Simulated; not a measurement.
# YWClO4 (C2/m): the host for defect calculations, part 2 of 4

Before any defect goes in: YWClO4 (C2/m) at rest, and how it screens a charge.

Plane-wave PAW DFT, PBEsol; relaxation of the host's cell and atoms; PAW set soft_1 (the session's first sound run).

So far: Set-up; Host cell relaxation.

## (3) Dielectric tensors of the host

The response to a uniform electric field gives the electronic dielectric tensor.

This step: plane-wave PAW DFPT, PBEsol; dielectric tensors, Born charges and zone-centre modes of the host; PAW set soft_1.

Contents of eps/input.yaml:

```yaml
crystal:
  lattice:
    - [5.1100415209, -3.6247436942, -0.0238005937]
    - [5.1100415209, 3.6247436942, -0.0238005937]
    - [-2.058985382, 0.0, 6.5018828275]
  atoms:
    - { symbol: "Y", position: [0.2780148825, 0.2780148825, 0.3872129025] }
    - { symbol: "Y", position: [0.7219851175, 0.7219851175, 0.6127870975] }
    - { symbol: W, position: [0.137031642, 0.137031642, 0.7649878135] }
    - { symbol: W, position: [0.862968358, 0.862968358, 0.2350121865] }
    - { symbol: Cl, position: [0.5087714483, 0.5087714483, 0.265063891] }
    - { symbol: Cl, position: [0.4912285517, 0.4912285517, 0.734936109] }
    - { symbol: O, position: [0.0449466566, 0.0449466566, 0.3087905072] }
    - { symbol: O, position: [0.9550533434, 0.9550533434, 0.6912094928] }
    - { symbol: O, position: [0.9896202832, 0.6064134437, 0.3438744671] }
    - { symbol: O, position: [0.0103797168, 0.3935865563, 0.6561255329] }
    - { symbol: O, position: [0.3935865563, 0.0103797168, 0.6561255329] }
    - { symbol: O, position: [0.6064134437, 0.9896202832, 0.3438744671] }
    - { symbol: O, position: [0.2028998541, 0.2028998541, 0.0351061161] }
    - { symbol: O, position: [0.7971001459, 0.7971001459, 0.9648938839] }
basis:
  ecutwfc: 420
hamiltonian:
  xc: pbesol
  pseudopotentials: { kind: paw, paw: { folder: soft_1 }, xc_functional: pbe }
kpoints:
  mp_grid: { grid: [4, 4, 4] }
scf:
  occupations: { method: fixed }
  max_iter: 100
phonons:
  method: dfpt
  dielectric: true
  rigid_motions: translations
```

Started as:

```bash
$ dft run input.yaml --threads 4 --pin off --max-ram 7536MiB --backend cpu --events-out ev --progress --plain --runs-dir out
```

Numbers of over 12 decimals in the logs are rounded to 6 here.

Output:

```text
[...]
Crystal: 14 atoms, lattice volume = 240.508 Å³
Basis set: ecut = 420 eV, 4741 PW (Γ), exchange–correlation on 90×90×96 points (8 copies of the dense FFT grid, shifted against one another)
Bands: 70, of which v1, the nominal top of the filled ones, is band 56 counted from 1 (55 counted from 0)
Symmetry: 4 space group operations
k-points: 36 of 64 (irreducible under 1 space group operation, time reversal used)
[...]
SCF iter   1: F=—  HF=-34737.119818 eV  |F-HF|=—  |Δ(HF+E_count)|=         —  Δρ=7.88e-2  dr2=2.96e1  ethr=3.10e-3  ⟨swp⟩=4.9  Hψ=8061  notcnv=0  defer=403
[...]
SCF iter  15: F=-34730.151222 eV  HF=-34730.151222 eV  |F-HF|=2.91e-11  |Δ(HF+E_count)|=  4.29e-10  Δρ=1.37e-7  dr2=4.87e-11  ethr=1.00e-12  ⟨swp⟩=15.3  Hψ=16416  notcnv=0
SCF 1 converged in 15 iterations: F = -34730.151222 eV  dr2 = 4.87e-11
[...]
NSCF: frozen V_eff on 3 k-points
DFPT response loops at Γ: preconditioner auto → Resta (q_TF=auto, 2.402 Å⁻¹)  ε∞=4.3 (no band partly filled); β = 1.00, the filter's whole step (`scf.mixing.beta` (0.50) is not read by the response loops at its default; [...]
SCF converged after 15 iterations
Free energy (F): -34730.151222 eV
[...]
Internal energy: -34730.151222 eV  (E = F + TS)
E sigma→0 (E₀):  -34730.151222 eV
Fermi energy:    5.153256 eV
[...]
--- Band table (eV; the first three rows and the last of 36) ---
[...]
[... further k-points left out ...]
--- Phonons (Γ-DFPT): 18 representative perturbations + reference, on 36 of 64 k-points (Σ response iterations 72) ---
  k mesh reduced under 1 symmetry operation, with k and −k counted as one. Each operation leaves every solved perturbation unchanged. A smaller set is not considered because the run solves the response to a homogeneous field
  ASR residual: 1.280e-4 → 0.000e0 eV/Å²; symmetrization residual: 6.011e-6 eV/Å²
  ASR residual per site (eV/Å²): 1.99e-5 1.99e-5 1.82e-5 1.82e-5 5.15e-5 5.15e-5 6.44e-5 6.44e-5 8.73e-5 8.73e-5 8.73e-5 8.73e-5 1.28e-4 1.28e-4
  Γ frequencies (cm⁻¹): 0.00 0.00 0.00 45.62 60.09 77.27 87.16 107.99 115.32 116.70 126.93 126.96 161.09 165.00 171.83 180.65 184.83 194.78 213.15 214.14 218.91 224.64 225.10 237.53 256.63 266.55 290.50 298.21 322.50 325.29 328.29 352.23 372.09 373.01 778.30 [...]
  ε∞ (high-frequency dielectric tensor):
        3.760757     0.000000     0.069621
        0.000000     3.384622     0.000000
        0.069621     0.000000     3.699099
  ε⁰ (static dielectric tensor: ions relaxed, cell fixed):
        9.630166    -0.000000    -0.083911
       -0.000000     8.780304    -0.000000
       -0.083911    -0.000000     8.847162
  ε⁰ − ε∞ (ionic part):
        5.869409    -0.000000    -0.153532
       -0.000000     5.395682    -0.000000
       -0.153532    -0.000000     5.148063
  softest optical mode at Γ: 45.62 cm⁻¹; the repairs (sum rule, projections) moved no ω² at Γ by more than (2.56 cm⁻¹)²
  Born effective charges Z* (e; rows j = field, columns β = displacement):
    site 0:
         4.78310    0.00000    0.08779
         0.00000    4.24443    0.00000
         0.10049   -0.00000    4.38751
    site 1:
         4.78310    0.00000    0.08779
         0.00000    4.24443    0.00000
         0.10049   -0.00000    4.38751
    site 2:
         4.27519    0.00000    0.22621
         0.00000    3.85719    0.00000
         0.01013   -0.00000    4.56562
    site 3:
         4.27519    0.00000    0.22621
         0.00000    3.85719    0.00000
         0.01013   -0.00000    4.56562
    site 4:
        -1.61361    0.00000   -0.20103
         0.00000   -0.73603    0.00000
        -0.30854   -0.00000   -1.16472
    site 5:
        -1.61361    0.00000   -0.20103
         0.00000   -0.73603    0.00000
        -0.30854   -0.00000   -1.16472
    site 6:
        -3.72785    0.00000   -0.91619
         0.00000   -0.66219    0.00000
        -0.70366   -0.00000   -1.18929
    site 7:
        -3.72785    0.00000   -0.91619
         0.00000   -0.66219    0.00000
        -0.70366   -0.00000   -1.18929
    site 8:
        -1.51146   -0.84224    0.54447
        -0.84188   -3.02458    0.78280
         0.57571    0.53007   -1.26460
    site 9:
        -1.51146   -0.84224    0.54447
        -0.84188   -3.02458    0.78280
         0.57571    0.53007   -1.26460
    site 10:
        -1.51146    0.84224    0.54447
[...]
site 11:
[...]
site 12:
[...]
site 13:
[...]
Z* charge neutrality: 2.021e-5 e pre-enforcement
  k-mesh period / interband length: 27.3 Å / 1.26 Å = 21.58 at k = (0.0000, 0.0000, 0.0000), direct gap 3.592 eV — 14 or more, which is no proof of convergence
  optical modes at Γ without the LO–TO term, one row a degenerate level:
      ω (cm⁻¹)  modes    IR ((D/Å)²/amu)
[...]
optical modes at Γ + LO–TO along q̂ = [1.0000, 0.0000, 0.0000]:
      ω (cm⁻¹)  modes    IR ((D/Å)²/amu)
[...]
optical modes at Γ + LO–TO along q̂ = [0.0000, 1.0000, 0.0000]:
      ω (cm⁻¹)  modes    IR ((D/Å)²/amu)
[...]
optical modes at Γ + LO–TO along q̂ = [0.0000, 0.0000, 1.0000]:
      ω (cm⁻¹)  modes    IR ((D/Å)²/amu)
[...]
328.29      1             0.0000
        352.23      1             0.0000
        373.01      1             0.0000
        383.99      1             5.1077
        778.30      1            63.0132
        819.23      1            56.2106
        822.80      1             0.0000
        825.69      1             0.0000
        853.65      1             0.0000
        959.45      1            32.4920
        983.36      1             0.0000
        990.68      1            39.7080
```

Wall time 11 min (4 threads of Arm Neoverse V1, shared host); peak memory 2.8 GiB.

Electronic dielectric tensor:

```
3.76 0.00 0.07
0.00 3.38 0.00
0.07 0.00 3.70
```

Static dielectric tensor:

```
 9.63  0.00 -0.08
 0.00  8.78  0.00
-0.08  0.00  8.85
```

The principal values of the electronic dielectric tensor are 3.38, 3.65 and 3.81. The principal values of the static dielectric tensor are 8.78, 8.84 and 9.64.

## (4) Primitive cell on a dense mesh

A dense mesh gives the host's converged energy, against which the supercell's sampling is tested.

This step: plane-wave PAW DFT, PBEsol; single point of the host's primitive cell on a dense mesh; PAW set soft_1.

dense/input.yaml, as its differences from eps/input.yaml of step 3:

```diff
@@ -22,2 +22,3 @@
   ecutwfc: 420
+  xc_grid: 2
 hamiltonian:
@@ -26,9 +27,5 @@
 kpoints:
-  mp_grid: { grid: [4, 4, 4] }
+  mp_grid: { grid: [5, 5, 4] }
 scf:
-  occupations: { method: fixed }
-  max_iter: 100
-phonons:
-  method: dfpt
-  dielectric: true
-  rigid_motions: translations
+  occupations: { method: fermi_dirac, width: 0.01 }
+  max_iter: 80
```

Output:

```text
[...]
Crystal: 14 atoms, lattice volume = 240.508 Å³
Basis set: ecut = 420 eV, 4741 PW (Γ), exchange–correlation on 90×90×96 points (8 copies of the dense FFT grid, shifted against one another)
Bands: 70, of which v1, the nominal top of the filled ones, is band 56 counted from 1 (55 counted from 0)
Symmetry: 4 space group operations
[...]
k-points: 33 of 100
[...]
SCF iter   1: F=—  HF=-34737.119472 eV  |F-HF|=—  |Δ(HF+E_count)|=         —  Δρ=7.88e-2  dr2=2.96e1  ethr=3.10e-3  ⟨swp⟩=6.0  Hψ=8280  notcnv=0  defer=26
[...]
SCF iter  12: F=-34730.151177 eV  HF=-34730.151177 eV  |F-HF|=8.18e-8  |Δ(HF+E_count)|=   1.05e-6  Δρ=8.57e-6  dr2=1.70e-7  ethr=2.15e-10  ⟨swp⟩=3.0  Hψ=5041  notcnv=0
SCF 1 converged in 12 iterations: F = -34730.151177 eV  dr2 = 1.70e-7
[...]
SCF converged after 12 iterations
Free energy (F): -34730.151177 eV
[...]
Internal energy: -34730.151177 eV  (E = F + TS)
E sigma→0 (E₀):  -34730.151177 eV
Fermi energy:    6.763256 eV
[...]
```

Wall time 9.5 s (4 threads); peak memory 0.93 GiB.

## (5) Self-consistent run

This step: plane-wave PAW DFT, PBEsol; single point of the defect-free supercell, a test of its k-points; PAW set soft_1.

System of this step: YWClO4 (C2/m). The cell holds 56 atoms: 8 Y, 8 W, 8 Cl and 32 O. Cell: a = 9.953 Å, b = 10.405 Å, c = 12.530 Å, α = 50.4°, β = 75.5°, γ = 75.9°.

Contents of pristine.sampling/input.yaml:

```yaml
crystal:
  lattice:
    - [-2.058985382, 7.2494873884, 6.5018828275]
    - [8.1610976598, 0.0, 6.4542816401]
    - [10.2200830418, 7.2494873884, -0.0476011875]
  atoms:
    - { symbol: "Y", position: [0.05459901, 0.3326138925, 0.44540099] }
    - { symbol: "Y", position: [0.05459901, 0.3326138925, 0.94540099] }
    - { symbol: "Y", position: [0.55459901, 0.8326138925, 0.44540099] }
    - { symbol: "Y", position: [0.55459901, 0.8326138925, 0.94540099] }
    - { symbol: "Y", position: [0.44540099, 0.1673861075, 0.05459901] }
    - { symbol: "Y", position: [0.44540099, 0.1673861075, 0.55459901] }
    - { symbol: "Y", position: [0.94540099, 0.6673861075, 0.05459901] }
    - { symbol: "Y", position: [0.94540099, 0.6673861075, 0.55459901] }
    - { symbol: W, position: [0.3139780857, 0.4510097278, 0.1860219143] }
    - { symbol: W, position: [0.3139780857, 0.4510097278, 0.6860219143] }
    - { symbol: W, position: [0.8139780857, 0.9510097278, 0.1860219143] }
    - { symbol: W, position: [0.8139780857, 0.9510097278, 0.6860219143] }
    - { symbol: W, position: [0.1860219143, 0.0489902722, 0.3139780857] }
    - { symbol: W, position: [0.1860219143, 0.0489902722, 0.8139780857] }
    - { symbol: W, position: [0.6860219143, 0.5489902722, 0.3139780857] }
    - { symbol: W, position: [0.6860219143, 0.5489902722, 0.8139780857] }
    - { symbol: Cl, position: [0.3781462214, 0.8869176697, 0.1218537786] }
    - { symbol: Cl, position: [0.3781462214, 0.8869176697, 0.6218537786] }
    - { symbol: Cl, position: [0.8781462214, 0.3869176697, 0.1218537786] }
    - { symbol: Cl, position: [0.8781462214, 0.3869176697, 0.6218537786] }
    - { symbol: Cl, position: [0.1218537786, 0.6130823303, 0.3781462214] }
    - { symbol: Cl, position: [0.1218537786, 0.6130823303, 0.8781462214] }
    - { symbol: Cl, position: [0.6218537786, 0.1130823303, 0.3781462214] }
    - { symbol: Cl, position: [0.6218537786, 0.1130823303, 0.8781462214] }
    - { symbol: O, position: [0.1319219253, 0.1768685819, 0.3680780747] }
    - { symbol: O, position: [0.1319219253, 0.1768685819, 0.8680780747] }
    - { symbol: O, position: [0.6319219253, 0.6768685819, 0.3680780747] }
    - { symbol: O, position: [0.6319219253, 0.6768685819, 0.8680780747] }
    - { symbol: O, position: [0.3680780747, 0.3231314181, 0.1319219253] }
    - { symbol: O, position: [0.3680780747, 0.3231314181, 0.6319219253] }
    - { symbol: O, position: [0.8680780747, 0.8231314181, 0.1319219253] }
    - { symbol: O, position: [0.8680780747, 0.8231314181, 0.6319219253] }
    - { symbol: O, position: [0.1771270919, 0.1667473752, 0.1312694883] }
    - { symbol: O, position: [0.1771270919, 0.1667473752, 0.6312694883] }
    - { symbol: O, position: [0.6771270919, 0.6667473752, 0.1312694883] }
    - { symbol: O, position: [0.6771270919, 0.6667473752, 0.6312694883] }
    - { symbol: O, position: [0.3228729081, 0.3332526248, 0.3687305117] }
    - { symbol: O, position: [0.3228729081, 0.3332526248, 0.8687305117] }
    - { symbol: O, position: [0.8228729081, 0.8332526248, 0.3687305117] }
    - { symbol: O, position: [0.8228729081, 0.8332526248, 0.8687305117] }
    - { symbol: O, position: [0.1312694883, 0.5248560446, 0.1771270919] }
    - { symbol: O, position: [0.1312694883, 0.5248560446, 0.6771270919] }
    - { symbol: O, position: [0.6312694883, 0.0248560446, 0.1771270919] }
    - { symbol: O, position: [0.6312694883, 0.0248560446, 0.6771270919] }
    - { symbol: O, position: [0.3687305117, 0.9751439554, 0.3228729081] }
    - { symbol: O, position: [0.3687305117, 0.9751439554, 0.8228729081] }
    - { symbol: O, position: [0.8687305117, 0.4751439554, 0.3228729081] }
    - { symbol: O, position: [0.8687305117, 0.4751439554, 0.8228729081] }
    - { symbol: O, position: [0.416103131, 0.6190029851, 0.083896869] }
    - { symbol: O, position: [0.416103131, 0.6190029851, 0.583896869] }
    - { symbol: O, position: [0.916103131, 0.1190029851, 0.083896869] }
    - { symbol: O, position: [0.916103131, 0.1190029851, 0.583896869] }
    - { symbol: O, position: [0.083896869, 0.8809970149, 0.416103131] }
    - { symbol: O, position: [0.083896869, 0.8809970149, 0.916103131] }
    - { symbol: O, position: [0.583896869, 0.3809970149, 0.416103131] }
    - { symbol: O, position: [0.583896869, 0.3809970149, 0.916103131] }
basis:
  ecutwfc: 420
  xc_grid: 2
hamiltonian:
  xc: pbesol
  pseudopotentials: { kind: paw, paw: { folder: soft_1 }, xc_functional: pbe }
kpoints:
  mp_grid: { grid: [1, 1, 1], shift: [0.25, 0.25, 0.25] }
scf:
  occupations: { method: fermi_dirac, width: 0.01 }
  max_iter: 80
```

Output:

```text
[...]
Crystal: 56 atoms, lattice volume = 962.033 Å³
Basis set: ecut = 420 eV, 18833 PW (Γ), exchange–correlation on 144×144×180 points (8 copies of the dense FFT grid, shifted against one another)
Bands: 280, of which v1, the nominal top of the filled ones, is band 224 counted from 1 (223 counted from 0)
Symmetry: 8 space group operations
k-points: 1
[...]
SCF iter   1: F=—  HF=-138948.470955 eV  |F-HF|=—  |Δ(HF+E_count)|=         —  Δρ=7.88e-2  dr2=1.18e2  ethr=3.10e-3  ⟨swp⟩=6.0  Hψ=980  notcnv=0  defer=28
[...]
SCF iter  12: F=-138920.597808 eV  HF=-138920.597808 eV  |F-HF|=1.36e-7  |Δ(HF+E_count)|=   4.53e-6  Δρ=7.04e-6  dr2=4.70e-7  ethr=2.15e-10  ⟨swp⟩=3.0  Hψ=600  notcnv=0
SCF 1 converged in 12 iterations: F = -138920.597808 eV  dr2 = 4.70e-7
[...]
SCF converged after 12 iterations
Free energy (F): -138920.597808 eV
[...]
Internal energy: -138920.597808 eV  (E = F + TS)
E sigma→0 (E₀):  -138920.597808 eV
Fermi energy:    6.854731 eV
[...]
```

Elapsed: 7.9 s, on 4 threads; peak memory 1.7 GiB.

Numbers from this step:

```
energy over dense mesh : 1.23e-4 eV/atom
```

[end of part 2 of 4]

[Logs are printed without paths, hosts, clocks, repeated set-up lines and the standing remarks that a program may print on its own settings, such as how far it seeks lower states.]

[Hosts, paths, dates, database ids (printed as entryN), source tags and the programs' standing remarks are cut or masked in the printed files.]

[Runs of the host that timed out are not shown.]

[For some hosts the program warned that the k-mesh of the response run may be too coarse for force constants and the static dielectric constant; such warnings are not always shown.]
